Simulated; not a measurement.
# PrPt3: unfolded bands, part 3 of 3

How much of the parent's band structure survives the superstructure in PrPt3? Spin–orbit coupling is left out of the bands unless a step names it.

DFT, LDA+U, plane-wave PAW, default files, scalar-relativistic (the session's first sound run).

So far. Step 2 (Unfolding onto the small cell): At this lattice the functional leaves a pressure of -9.0 GPa, which narrows the bands against the functional's own equilibrium. At the Fermi level the DOS is 2.54 states/eV a cell, and on the broadened curves Pt 5d holds 76 % of the total there.

In doubt: a part-filled 4f shell, where there is one, can sit in one of many states, so energies may not be the lowest and differences between runs may mislead.

## 3. With PBEsol (continued)

Level of this step: DFT, PBEsol+U, plane-wave PAW, default files, scalar-relativistic.

A(k,E), total, spin up over k along the path and E. Zero: Fermi level.

Ten even steps from '_' (0.01 eV⁻¹) to '@' (2.26 eV⁻¹), each cell a mean:
```
==++++++++********++**++++++++========++====--==++====++**##
--------====++==------====----::----::====++======------==++
____....--..::..__........::______......::--**++--::..::....
______::..__________..::::________________::::........______
__________..______________________________..________________
__________......________________________..__________........
________..::++==::..______________________..--......::::--++
::..::::::==::----::..__........::....____--::::::..__..--::
##**==++++::....==----------==**####**==::::__::..::::--::..
::==%%++==..____::========####--::::--==++::..--==::::--..__
%%##----..........::======++++%%%%@@%%@@@@**++==++--::::....
%%**--::....::::::::**%%##++++**%%##++==--++**++==****::..::
::--++++::::....--==++++++==----::::----------==****##==::..
____::--::..__..====--------..______..........::--**++++..__
__....--**++--++==----::--......____....__......::....==**--
______::--++**++--..____..::____________..____::..____..==++
____....__..--::__________::..________::------::________..--
____::______________________::______..::____________________
__::..______________________..::____::______________________
--::__________________________::----..______________________
::______________________________....________________________
____________________________________________________________
```
Columns: k along the path (Å⁻¹) from 0 to 6.72 (not evenly spaced); rows upwards: E (eV) from -8.7 to 3.7.

Peaks of A(k,E) at the labelled points: for each region the eleven nearest the zero at most, each over 6 % of that point's highest, and the highest may be left out; weight and spread sum the levels within three half widths or 0.3 eV, so near peaks share levels. Peaks of the spectral function, the first 40 of 48 rows:

```tsv
point	weight on	E (eV)	A (1/eV)	weight near the peak	rms spread of levels (eV)
Γ	total	-7.58	2.677	1.701	0.028
Γ	total	-4.84	0.665	0.392	0.174
Γ	total	-2.46	7.839	5.075	0.103
Γ	total	-0.98	4.694	2.853	0.004
Γ	total	3.02	1.237	1.434	0.267
Γ	total	3.58	1.714	1.647	0.267
X	total	-5.42	2.438	3.195	0.292
X	total	-4.84	4.177	3.152	0.231
X	total	-3.04	0.882	0.907	0.288
X	total	-2.48	0.792	0.64	0.24
X	total	-0.98	0.803	0.379	0.001
X	total	0.24	3.413	2.667	0.193
X	total	3.26	3.24	3.987	0.256
X	total	3.56	3.42	4.181	0.285
U	total	-6.1	0.337	0.161	0.036
U	total	-4.68	2.18	1.812	0.246
U	total	-3.66	2.979	2.704	0.308
U	total	-3.14	1.276	2.289	0.307
U	total	-1.56	3.194	2.693	0.294
U	total	-0.96	1.805	2.184	0.42
U	total	-0.38	1.663	1.822	0.335
U	total	1.68	0.366	0.161	0.014
U	total	3.44	2.121	2.688	0.324
K	total	-6.1	0.337	0.161	0.036
K	total	-4.68	2.18	1.812	0.246
K	total	-3.66	2.979	2.704	0.308
K	total	-3.14	1.276	2.289	0.307
K	total	-1.56	3.194	2.693	0.294
K	total	-0.96	1.805	2.184	0.42
K	total	-0.38	1.663	1.822	0.335
K	total	1.68	0.366	0.161	0.014
K	total	3.44	2.121	2.688	0.324
L	total	-5.72	2.415	1.501	0.02
L	total	-4.28	0.962	0.498	0.025
L	total	-3.06	3.279	1.995	0.07
L	total	-2.42	3.103	2.758	0.244
L	total	-2.1	2.366	2.5	0.18
L	total	-0.1	2.942	2.002	0.077
L	total	2.32	4.226	3.003	0.089
L	total	3.12	1.477	1.012	0.124
```

Levels are drawn here with a half width of 0.2 eV, so heights of A(k,E) don't compare between steps with other widths.

## 4. Another try

In this try the input is made faulty on purpose, to show what that does.

This step: DFT, LDA+U, plane-wave PAW, default files, scalar-relativistic; changed: kpoints.mp_grid.kspacing = 0.3, scf.max_iter = 100.

Input file input.yaml:

```yaml
crystal:
  lattice:
    - [4.19792775, 0.0, 0.0]
    - [0.0, 4.19792775, 0.0]
    - [0.0, 0.0, 4.19792775]
  atoms:
    - { symbol: Pt, position: [0.5, 0.0, 0.5] }
    - { symbol: Pt, position: [0.5, 0.5, 0.0] }
    - { symbol: Pt, position: [0.0, 0.5, 0.5] }
    - { symbol: Pr, position: [0.0, 0.0, 0.0], spin: 2.0 }
magnetization:
  spin_polarized: true
kpoints:
  mp_grid: { grid: [8, 8, 8], kspacing: 0.3 }
scf:
  occupations: { method: fermi_dirac, width: 0.05 }
  n_extra_bands: 10
  max_iter: 100
hamiltonian:
  xc: lda
  pseudopotentials: { kind: paw }
  hubbard: [{ species: Pr, l: f, u_eff: 6 }]
output:
  forces: true
  stress: true
  eigenstates:
    kpoints:
      - [0.0, 0.0, 0.0]
      - [0.0, 0.25, 0.0]
      - [0.0, 0.5, 0.0]
      - [0.0, -0.25, 0.0]
      - [0.125, 0.0, 0.125]
      - [0.25, 0.0, 0.25]
      # [... 10 more points ...]
      - [0.5, 0.0, 0.0]
      - [0.25, 0.0, 0.0]
    e_range: [-9.0, 4.0]
    unfold: { supercell_matrix: [[-1, 1, 1], [1, -1, 1], [1, 1, -1]] }
```

Command:

```console
$ dft run input.yaml --threads 4 --pin off --max-ram 10240MiB --backend cpu --events-out ev --progress --plain --runs-dir out
```

Numbers of over 12 decimals in the logs are rounded to 6 here.

What it wrote:

```text
Error: invalid value for `kpoints.mp_grid.kspacing`: mutually exclusive with `grid` — set one or the other
```

The job ended after 0.12 s (4 threads of Intel Xeon 6975P-C (Granite Rapids), shared host; peak memory 0.14 GiB).

The run ended with an error.

The program's message: “Error: invalid value for `kpoints.mp_grid.kspacing`: mutually exclusive with `grid` — set one or the other”

The change that led to it: kpoints.mp_grid.kspacing = 0.3.

## 5. Outcome

```json
{
 "least gap of the main run, on its meshes and path": "under 0.05 eV or none",
 "weight of the stored levels near the edges (6 eV each way at most) held by levels of under half a state": "56 %, in 26.0 levels a point",
 "strongest listed peak within 13 eV of the zero, at 1486.7 eV": "2.1 eV binding, mostly Pt 5d",
 "strongest listed peak within 13 eV of the zero, at 21.2 eV": "2.1 eV binding, mostly Pt 5d",
 "Pt 5d centre of the filled part": "-2.66 eV (9.0 states an atom)"
}
```

What this shows: In PrPt3, 9 % of the unfolded weight of the stored levels near the edges (6 eV each way at most) lies in levels of weight 0.8 or more, which follow one band of the small cell, and 56 % in levels under 0.5 (counting the strongest levels, 40 or so a point); close or degenerate levels can share a band's weight without a visible splitting, and the cell has no clear gap on its mesh. At 21.2 eV the valence spectrum has its highest listed peaks within 10.8 eV at 2.1 eV (Pt 5d) and 3.3 eV (Pt 5d). At 1486.7 eV the valence spectrum has its highest listed peaks within 13 eV at 2.1 eV (Pt 5d) and 3.2 eV (Pt 5d). The shell named is the one with most of the intensity, cross sections included, not always the one with most states there. The state is magnetic, reached from one typed start; no other magnetic start was tried. The structure comes from a computed Materials Project entry, not from a measurement. Band theory can't give the multiplets or the screened and unscreened peaks that open f shells show in photoemission, so the f part is a rough guide. Spin–orbit coupling is left out, which matters for the heavy atoms here. The small cell is a construct: the lattice that results if the sites told apart by the superstructure are taken as alike. No such crystal need exist. Point labels of the unfolded spectra are those of the small cell's ideal zone; band tables of other cells use their own zones, and a strained cell shifts the points a little. In an ordered cell, fractional weights come from the new period, which folds the small cell's bands onto each other and mixes them.

[Logs are printed without paths, hosts, clocks, repeated set-up lines and the standing remarks that a program may print on its own settings, such as how far it seeks lower states.]

[Hosts, paths, dates, database ids (printed as entryN), source tags and the programs' standing remarks are cut or masked in the printed files.]

[Maps of the electrostatic potential energy from the program leave out the sawtooth potential of an applied field or a dipole correction, so their vacuum need not be flat; work functions include it.]
